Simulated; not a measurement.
# YCoC: which magnetic order is lowest

Aim: find out whether YCoC carries moments, and which collinear order costs least.

Main program and level: unnamed code; PBE; plane-wave spin-polarised DFT, collinear, default PAW files, self-consistent single point.

### 1. Starting point

It takes space group P4/mmm (No. 123, tetragonal). Conventional cell: a = 3.568 Å, b = 3.568 Å, c = 3.619 Å, α = 90.00°, β = 90.00°, γ = 90.00°. Y has 4 C at 2.52 Å nearest. Nearest to Co lie 2 C at 1.81 Å. Nearest to C lie 2 Co at 1.81 Å and 4 Y at 2.52 Å. Farther neighbours are not listed.

### 2. Run 1 (ferro +)

The density is converged from the given moments; the state reached depends on that start.

All moments start parallel, the simplest order.

input.yaml

```yaml
crystal:
  lattice:
    - [3.567933, 0.0, 0.0]
    - [0.0, 3.567933, 0.0]
    - [0.0, 0.0, 3.619114]
  atoms:
    - { symbol: "Y", position: [0.0, 0.0, 0.0] }
    - { symbol: Co, position: [0.5, 0.5, 0.5], spin: 2.0 }
    - { symbol: C, position: [0.5, 0.5, 0.0] }
magnetization:
  spin_polarized: true
kpoints:
  mp_grid: { grid: [10, 10, 10] }
hamiltonian:
  xc: pbe
scf:
  occupations: { method: fermi_dirac, width: 0.1 }
  lower_state_search: "off"
checkpoint:
  write: ground.run
  compress: false
  write_wavefunctions: false
  write_every: 100000
```

Started as:

```bash
$ dft run input.yaml --threads 2 --pin off --max-ram 5120MiB --backend cpu --events-out ev --progress --plain --runs-dir out
```

Numbers of over 12 decimals in the logs are rounded to 6 here.

Output:

```text
Engine: dft, aarch64-unknown-linux-gnu
Pseudopotentials: kind: paw
Pseudopotential: Y, paw, valence charge 11, recommended cutoff 420 eV (normal), Y.paw
Pseudopotential: Co, paw, valence charge 17, recommended cutoff 420 eV (normal), Co.paw
Pseudopotential: C, paw, valence charge 4, recommended cutoff 420 eV (normal), C.paw
Functional definition: PBE
  parameter kappa = 0.804
  parameter beta = 0.066725
  exchange = pbe_x(kappa = kappa, mu = beta*pi^2/3)
  correlation = pbe_c(beta = beta)
Crystal: 3 atoms, lattice volume = 46.072 Å³
Basis set: ecut = 420 eV, 897 PW (Γ)
Bands: 21, of which v1, the nominal top of the filled ones, is band 16 counted from 1 (15 counted from 0)
Symmetry: 16 space group operations
Space group: P4/mmm (ITA 123), of the structure as read, at distance tolerance 3.6e-5 Å
Magnetic group: BNS 123.339 (UNI 999), of the structure as read, at distance tolerance 3.6e-5 Å
k-points: 126 of 1000
Non-local potential: Y, projectors of the file, l = 0: 3, l = 1: 2, l = 2: 2, l = 3: 1
Non-local potential: Co, projectors of the file, l = 0: 3, l = 1: 2, l = 2: 3, l = 3: 1
Non-local potential: C, projectors of the file, l = 0: 2, l = 1: 2, l = 2: 1
PAW form: soft (Blöchl's): semilocal exchange-correlation on the pseudo side does not see the compensation charge
PAW one-centre angular grid: Y, 590 points (default); XC on 64 Gauss nodes
PAW one-centre angular grid: Co, 590 points (default); XC on 64 Gauss nodes
PAW one-centre angular grid: C, 110 points (default); XC on 64 Gauss nodes
Initial density: superposition of atomic densities (chi_scale 0.1, normalization cell, long waves kept (reshape's long-wave potential 0.00 eV rms))
Starting moments: Σ|m| = 2 μB on 1 of 3 sites
Initial wavefunctions: pseudopotential atomic-orbital guess
Functional: x = pbe(κ = 0.804, μ = 0.219515), c = pbe(β = 0.066725)
SCF iter   1: F=—  HF=-9227.546441 eV  |F-HF|=—  |Δ(HF+E_count)|=         —  Δρ=9.63e-2 (↑9.63e-2 ↓5.97e-2)  dr2=8.81e0  dr2_m=2.94e-1  M=1.290 μB ∫|m|=1.665 μB  β_m=0.30  ethr=3.10e-3  ⟨swp⟩=4.6  Hψ=20043  notcnv=0
preconditioner: auto → Kerker (q_TF=auto, 2.567 Å⁻¹)  [metal: Δε(μ)=0.002 eV  Ē_g=11.667 eV  σ=0.100 eV  W_gap=0.00  n_scr=18 (ndim 8)  ℏωp=25.7 eV  f_vac=0.000  D(μ)=2.12/eV (n_scr^D=18)]
spin=Collinear: Kerker preconditioning applied to the charge; magnetization (m = ρ↑ − ρ↓) channel mixes plain (no charge-response kernel on spin).
SCF iter   2: F=—  HF=-9227.019375 eV  |F-HF|=—  |Δ(HF+E_count)|=   5.27e-1  Δρ=1.14e-1 (↑2.35e-2 ↓1.14e-1)  dr2=5.10e0  dr2_m=1.48e0  M=0.737 μB ∫|m|=0.977 μB  β_m=0.30  ethr=3.10e-3  ⟨swp⟩=2.4  Hψ=12724  notcnv=0  defer=1
SCF iter   3: F=—  HF=-9226.677952 eV  |F-HF|=—  |Δ(HF+E_count)|=   3.41e-1  Δρ=4.23e-2 (↑4.23e-2 ↓2.73e-2)  dr2=8.36e-1  dr2_m=3.60e-1  M=0.882 μB ∫|m|=1.198 μB  β_m=0.30  ethr=3.10e-3  ⟨swp⟩=2.1  Hψ=9931  notcnv=0
SCF iter   4: F=—  HF=-9226.552950 eV  |F-HF|=—  |Δ(HF+E_count)|=   1.25e-1  Δρ=3.50e-2 (↑2.58e-2 ↓3.50e-2)  dr2=1.57e-1  dr2_m=3.65e-1  M=0.757 μB ∫|m|=1.069 μB  β_m=0.30  ethr=2.61e-3  ⟨swp⟩=2.0  Hψ=8609  notcnv=0
SCF iter   5: F=—  HF=-9226.562458 eV  |F-HF|=—  |Δ(HF+E_count)|=   9.51e-3  Δρ=2.39e-2 (↑2.35e-2 ↓2.39e-2)  dr2=3.16e-2  dr2_m=2.34e-1  M=0.718 μB ∫|m|=1.031 μB  β_m=0.30  ethr=4.91e-4  ⟨swp⟩=1.9  Hψ=8080  notcnv=0
SCF iter   6: F=—  HF=-9226.572933 eV  |F-HF|=—  |Δ(HF+E_count)|=   1.05e-2  Δρ=2.08e-2 (↑2.08e-2 ↓1.87e-2)  dr2=2.39e-3  dr2_m=1.64e-1  M=0.678 μB ∫|m|=0.990 μB  β_m=0.30  ethr=9.88e-5  ⟨swp⟩=2.2  Hψ=7489  notcnv=0
SCF iter   7: F=—  HF=-9226.586878 eV  |F-HF|=—  |Δ(HF+E_count)|=   1.39e-2  Δρ=1.77e-2 (↑1.77e-2 ↓1.74e-2)  dr2=7.70e-4  dr2_m=1.30e-1  M=0.631 μB ∫|m|=0.938 μB  β_m=0.30  ethr=7.47e-6  ⟨swp⟩=2.0  Hψ=9909  notcnv=0
SCF iter   8: F=—  HF=-9226.595804 eV  |F-HF|=—  |Δ(HF+E_count)|=   8.93e-3  Δρ=1.58e-2 (↑1.58e-2 ↓1.48e-2)  dr2=3.86e-4  dr2_m=9.86e-2  M=0.596 μB ∫|m|=0.896 μB  β_m=0.30  ethr=2.41e-6  ⟨swp⟩=2.1  Hψ=8060  notcnv=0
SCF iter   9: F=—  HF=-9226.602528 eV  |F-HF|=—  |Δ(HF+E_count)|=   6.72e-3  Δρ=1.54e-2 (↑1.27e-2 ↓1.54e-2)  dr2=3.34e-3  dr2_m=8.33e-2  M=0.557 μB ∫|m|=0.848 μB  β_m=0.30  ethr=1.21e-6  ⟨swp⟩=2.0  Hψ=9386  notcnv=0
SCF iter  10: F=—  HF=-9226.607664 eV  |F-HF|=—  |Δ(HF+E_count)|=   5.14e-3  Δρ=1.35e-2 (↑1.14e-2 ↓1.35e-2)  dr2=1.94e-3  dr2_m=6.53e-2  M=0.528 μB ∫|m|=0.810 μB  β_m=0.30  ethr=1.21e-6  ⟨swp⟩=2.1  Hψ=7331  notcnv=0
[...]
spin-set hold released at iteration 10 (site moments contracting): the magnetisation degrees of freedom join the quasi-Newton model from the next iteration; the mixer history was flushed
[...]
SCF iter  30: F=-9226.633236 eV  HF=-9226.633236 eV  |F-HF|=2.90e-8  |Δ(HF+E_count)|=   2.16e-8  Δρ=6.18e-6 (↑6.18e-6 ↓4.32e-6)  dr2=3.24e-8  dr2_m=4.70e-10  M=0.014 μB ∫|m|=0.020 μB  β_m=0.30  ethr=8.21e-12  ⟨swp⟩=1.0  Hψ=17818  notcnv=0  recentre
iter 31 did not close the SCF: its close was put off for a magnetic moment that had not settled (scf_convergence_deferred on its scf_iter line)
SCF iter  31: F=-9226.633236 eV  HF=-9226.633236 eV  |F-HF|=2.11e-8  |Δ(HF+E_count)|=   5.94e-9  Δρ=5.30e-6 (↑5.30e-6 ↓3.64e-6)  dr2=2.36e-8  dr2_m=3.42e-10  M=0.013 μB ∫|m|=0.019 μB  β_m=0.33  ethr=8.21e-12  ⟨swp⟩=1.0  Hψ=16364  notcnv=0
iter 32 did not close the SCF: its close was put off for a magnetic moment that had not settled (scf_convergence_deferred on its scf_iter line)
SCF iter  32: F=-9226.633236 eV  HF=-9226.633236 eV  |F-HF|=4.05e-9  |Δ(HF+E_count)|=   3.46e-8  Δρ=2.28e-6 (↑2.28e-6 ↓1.43e-6)  dr2=4.86e-9  dr2_m=1.50e-10  M=0.010 μB ∫|m|=0.015 μB  β_m=0.66  ethr=8.21e-12  ⟨swp⟩=1.0  Hψ=20626  notcnv=0
iter 33 did not close the SCF: its close was put off for a magnetic moment that had not settled (scf_convergence_deferred on its scf_iter line)
SCF iter  33: F=-9226.633236 eV  HF=-9226.633236 eV  |F-HF|=3.98e-10  |Δ(HF+E_count)|=   1.51e-8  Δρ=9.72e-7 (↑9.72e-7 ↓4.18e-7)  dr2=6.06e-10  dr2_m=1.00e-10  M=0.008 μB ∫|m|=0.012 μB  β_m=0.60  ethr=8.21e-12  ⟨swp⟩=1.0  Hψ=19217  notcnv=0
iter 34 did not close the SCF: its close was put off for a magnetic moment that had not settled (scf_convergence_deferred on its scf_iter line)
SCF iter  34: F=-9226.633236 eV  HF=-9226.633236 eV  |F-HF|=8.19e-11  |Δ(HF+E_count)|=   1.70e-8  Δρ=6.83e-7 (↑6.83e-7 ↓6.14e-7)  dr2=1.67e-10  dr2_m=4.87e-11  M=0.006 μB ∫|m|=0.008 μB  β_m=0.61  ethr=1.89e-12  ⟨swp⟩=1.0  Hψ=21715  notcnv=0
SCF iter  35: F=-9226.633236 eV  HF=-9226.633236 eV  |F-HF|=2.10e-9  |Δ(HF+E_count)|=   8.02e-9  Δρ=1.60e-6 (↑1.60e-6 ↓1.26e-6)  dr2=2.34e-9  dr2_m=2.14e-11  M=0.004 μB ∫|m|=0.006 μB  ethr=1.00e-12  ⟨swp⟩=1.0  Hψ=21646  notcnv=0
SCF 1 converged in 35 iterations: F = -9226.633236 eV  dr2 = 2.34e-9
  greatest PAW one-centre occupation: 1.000 electrons in one spin orbital (limit 2), on the Co atom at site 1 (counted from 0), in its partial waves of l = 0
SCF converged after 35 iterations
Magnetization: 0.0041 μB (16.0020 up, 15.9980 down)
Absolute magnetization: 0.0059 μB (∫|ρ↑−ρ↓|, with the PAW one-centre terms)
Spin contamination: 0.0000 ħ² per cell (⟨S²⟩ above its minimum at these occupations)
Per-site moments (μB) at R_I (Å): [(-0.000181326, 1.040700), (0.00435591, 0.7464422625), (-2.776773766775452e-6, 0.7464422625)]
Free energy (F): -9226.633236 eV
Harris-Foulkes:  -9226.633236 eV  (|F-HF|=2.10e-9)
Internal energy: -9226.565422 eV  (E = F + TS)
E sigma→0 (E₀):  -9226.599329 eV
Entropy (-TS):   -0.067814 eV (-22.605 meV/atom)
Fermi energy:    12.161234 eV
--- Per-component energies (eV) ---
  E_band       = -414.176343
  E_kinetic    = 848.713430
  E_local      = -4459.298431  (includes V_loc(G=0)·N_el)
  E_nonlocal   = 527.942433
  E_hartree    = 1839.824224
  E_xc         = -381.499643
  E_vxc        = -465.246191  (∫ρ·V_xc dr)
  E_paw        = -4437.768858  (= ΣΔE_a)
  E_vpaw       = -545.939403  (= ΣTr[D̂ρ^β])
  E_aug_tail   = 0.000103  (compensation charges beyond the density's cutoff)
  E_ewald      = -3164.478680
  E_smearing   = -0.067814  (= −TS)
  E_closure    = 0.000000  (closes the sum)
  Σ components = -9226.633236   (vs F -9226.633236, Δ=0.00e0)
```

Wall time 20 s (2 threads of Arm Neoverse V2, shared host); peak memory 0.44 GiB.

Site moment by atom:

| atom | site moment (μB) |
| --- | --- |
| Y1 | -0.0002 |
| Co2 | 0.0044 |
| C3 | 0.0000 |

The run ends non-magnetic by the rule used here (no moment over 0.15 μB; the largest is 0.004).

### 3. Run 2 (antiferro q=(1/2,1/2,1/2) +−)

Wavevectors q are in fractions of the reciprocal vectors of the first cell as typed.

Now an order with opposed moments, at the same cutoff and smearing.

This order needs a doubled cell of 6 atoms.

input.yaml, the sections that differ from step 2:

```yaml
crystal:
  lattice:
    - [7.135866, 0.0, 0.0]
    - [3.567933, 3.567933, 0.0]
    - [3.567933, 0.0, 3.619114]
  atoms:
    - { symbol: "Y", position: [0.0, 0.0, 0.0] }
    - { symbol: "Y", position: [0.5, 0.0, 0.0] }
    - { symbol: Co, position: [0.75, 0.5, 0.5], spin: 2.0 }
    - { symbol: Co, position: [0.25, 0.5, 0.5], spin: -2.0 }
    - { symbol: C, position: [0.0, 0.5, 0.0] }
    - { symbol: C, position: [0.5, 0.5, 0.0] }
kpoints:
  mp_grid: { grid: [5, 10, 10] }
# magnetization, hamiltonian, scf, checkpoint: as in step 2
```

Output:

```text
[...]
Crystal: 6 atoms, lattice volume = 92.144 Å³
Basis set: ecut = 420 eV, 1809 PW (Γ)
Bands: 41, of which v1, the nominal top of the filled ones, is band 32 counted from 1 (31 counted from 0)
Symmetry: 16 space group operations
[...]
k-points: 63 of 500
[...]
Starting moments: Σ|m| = 4 μB on 2 of 6 sites
Starting magnetic order: antiferromagnet; a translation exchanges its spin sublattices: spin-degenerate at every k-point
[...]
SCF iter   1: F=—  HF=-18455.293174 eV  |F-HF|=—  |Δ(HF+E_count)|=         —  Δρ=7.84e-2 (↑7.84e-2 ↓7.84e-2)  dr2=1.73e1  dr2_m=3.26e-1  M=0.000 μB ∫|m|=3.420 μB  β_m=0.30  ethr=3.10e-3  ⟨swp⟩=5.5  Hψ=9068  notcnv=0  defer=3
[...]
SCF iter  21: F=-18453.280064 eV  HF=-18453.280064 eV  |F-HF|=1.55e-8  |Δ(HF+E_count)|=   4.03e-9  Δρ=2.70e-6 (↑2.70e-6 ↓2.70e-6)  dr2=1.66e-8  dr2_m=1.21e-9  M=0.000 μB ∫|m|=1.586 μB  ethr=1.56e-10  ⟨swp⟩=2.0  Hψ=4859  notcnv=0
SCF 1 converged in 21 iterations: F = -18453.280064 eV  dr2 = 1.66e-8
[...]
SCF converged after 21 iterations
Magnetization: 0.0000 μB (32.0000 up, 32.0000 down)
Absolute magnetization: 1.5859 μB (∫|ρ↑−ρ↓|, with the PAW one-centre terms)
[...]
Per-site moments (μB) at R_I (Å): [(-5.809658365414252e-17, 1.040700), (5.809658365414248e-17, 1.040700), (0.601544, 0.7464422625), (-0.601544, 0.7464422625), (4.0021427998621435e-17, 0.7464422625), (-4.002142799862141e-17, 0.7464422625)]
Free energy (F): -18453.280064 eV
[...]
Internal energy: -18453.166403 eV  (E = F + TS)
E sigma→0 (E₀):  -18453.223234 eV
Entropy (-TS):   -0.113661 eV (-18.943 meV/atom)
Fermi energy:    12.173604 eV
[...]
```

The job ended after 12 s (2 threads; peak memory 0.57 GiB).

Site moment by atom:

| atom | site moment (μB) |
| --- | --- |
| Y1 | 0.000 |
| Y2 | 0.000 |
| Co3 | 0.602 |
| Co4 | -0.602 |
| C5 | 0.000 |
| C6 | 0.000 |

The run ends antiferromagnetic, with moments up to 0.602 μB, 2.27 meV an atom below the first run in free energy.

### 4. Order 3, typed as antiferro q=(0,1/2,1/2) +−

The density is converged from the given moments; the state reached depends on that start.

This order needs a doubled cell of 6 atoms.

This run holds the same structure in another cell (a 7.136 → 3.568 Å, b 5.046 → 7.136 Å, α 60.2 → 45.4°, β 45.4 → 90.0°, γ 45.0 → 90.0°).

input.yaml, the sections that differ from step 3:

```yaml
crystal:
  lattice:
    - [3.567933, 0.0, 0.0]
    - [0.0, 7.135866, 0.0]
    - [0.0, 3.567933, 3.619114]
  atoms:
    - { symbol: "Y", position: [0.0, 0.0, 0.0] }
    - { symbol: "Y", position: [0.0, 0.5, 0.0] }
    - { symbol: Co, position: [0.5, 0.0, 0.5], spin: 2.0 }
    - { symbol: Co, position: [0.5, 0.5, 0.5], spin: -2.0 }
    - { symbol: C, position: [0.5, 0.25, 0.0] }
    - { symbol: C, position: [0.5, 0.75, 0.0] }
kpoints:
  mp_grid: { grid: [10, 5, 10] }
# magnetization, hamiltonian, scf, checkpoint: as in step 3
```

Output:

```text
[...]
Crystal: 6 atoms, lattice volume = 92.144 Å³
Basis set: ecut = 420 eV, 1785 PW (Γ)
Bands: 41, of which v1, the nominal top of the filled ones, is band 32 counted from 1 (31 counted from 0)
Symmetry: 8 space group operations
[...]
k-points: 108 of 500
[...]
Starting moments: Σ|m| = 4 μB on 2 of 6 sites
[...]
Per-site moments (μB) at R_I (Å): [(-1.2982949160507577e-17, 1.040700), (1.2982949160507577e-17, 1.040700), (0.509575, 0.7464422625), (-0.509575, 0.7464422625), (-4.139192274944905e-17, 0.7464422625), (4.139192274944909e-17, 0.7464422625)]
Free energy (F): -18453.273337 eV
[...]
Internal energy: -18453.148652 eV  (E = F + TS)
E sigma→0 (E₀):  -18453.210994 eV
Entropy (-TS):   -0.124685 eV (-20.781 meV/atom)
Fermi energy:    12.181123 eV
[...]
[key lines of the parts left out:]
SCF converged after 22 iterations
Magnetization: 0.0000 μB (32.0000 up, 32.0000 down)
```

It took 20 s on 2 threads; peak memory 0.71 GiB.

Site moment by atom:

| atom | site moment (μB) |
| --- | --- |
| Y1 | 0.000 |
| Y2 | 0.000 |
| Co3 | 0.510 |
| Co4 | -0.510 |
| C5 | 0.000 |
| C6 | 0.000 |

The run ends antiferromagnetic, with moments up to 0.510 μB, 1.14 meV an atom below the first run in free energy.

### 5. Start 4: antiferro q=(0,0,1/2) +−

This order needs a doubled cell of 6 atoms.

This run holds the same structure in another cell (b 7.136 → 3.568 Å, c 5.082 → 7.238 Å, α 45.4 → 90.0°).

input.yaml, the sections that differ from step 4:

```yaml
crystal:
  lattice:
    - [3.567933, 0.0, 0.0]
    - [0.0, 3.567933, 0.0]
    - [0.0, 0.0, 7.238228]
  atoms:
    - { symbol: "Y", position: [0.0, 0.0, 0.0] }
    - { symbol: "Y", position: [0.0, 0.0, 0.5] }
    - { symbol: Co, position: [0.5, 0.5, 0.25], spin: 2.0 }
    - { symbol: Co, position: [0.5, 0.5, 0.75], spin: -2.0 }
    - { symbol: C, position: [0.5, 0.5, 0.0] }
    - { symbol: C, position: [0.5, 0.5, 0.5] }
kpoints:
  mp_grid: { grid: [10, 10, 5] }
# magnetization, hamiltonian, scf, checkpoint: as in step 4
```

Output:

```text
[...]
Crystal: 6 atoms, lattice volume = 92.144 Å³
Basis set: ecut = 420 eV, 1781 PW (Γ)
Bands: 41, of which v1, the nominal top of the filled ones, is band 32 counted from 1 (31 counted from 0)
Symmetry: 16 space group operations
[...]
k-points: 63 of 500
[...]
Starting moments: Σ|m| = 4 μB on 2 of 6 sites
[...]
Per-site moments (μB) at R_I (Å): [(2.7779610674563195e-16, 1.040700), (-2.7956867373143427e-16, 1.040700), (0.495757, 0.7464422625), (-0.495757, 0.746442), (-3.415533618145655e-16, 0.746442), (3.2431358680697325e-16, 0.7464422625)]
Free energy (F): -18453.273671 eV
[...]
Internal energy: -18453.140497 eV  (E = F + TS)
E sigma→0 (E₀):  -18453.207084 eV
Entropy (-TS):   -0.133174 eV (-22.196 meV/atom)
Fermi energy:    12.198011 eV
[...]
[key lines of the parts left out:]
SCF converged after 21 iterations
Magnetization: 0.0000 μB (32.0000 up, 32.0000 down)
```

It took 11 s on 2 threads; peak memory 0.56 GiB.

The run ends antiferromagnetic, with moments up to 0.496 μB, 1.20 meV an atom below the first run in free energy.

(Continued in part 2 of 2.)

[Logs and program files are shortened in this print: banners, set-up blocks, solver, clock and traceback lines can be left out without a mark of their own.]

[Logs are printed without paths, hosts, clocks, repeated set-up lines and the standing remarks that a program may print on its own settings, such as how far it seeks lower states.]

[Hosts, paths, dates, database ids (printed as entryN), source tags and the programs' standing remarks are cut or masked in the printed files.]

[Where a cell is said to come from a database of computed structures, the database is the Materials Project.]
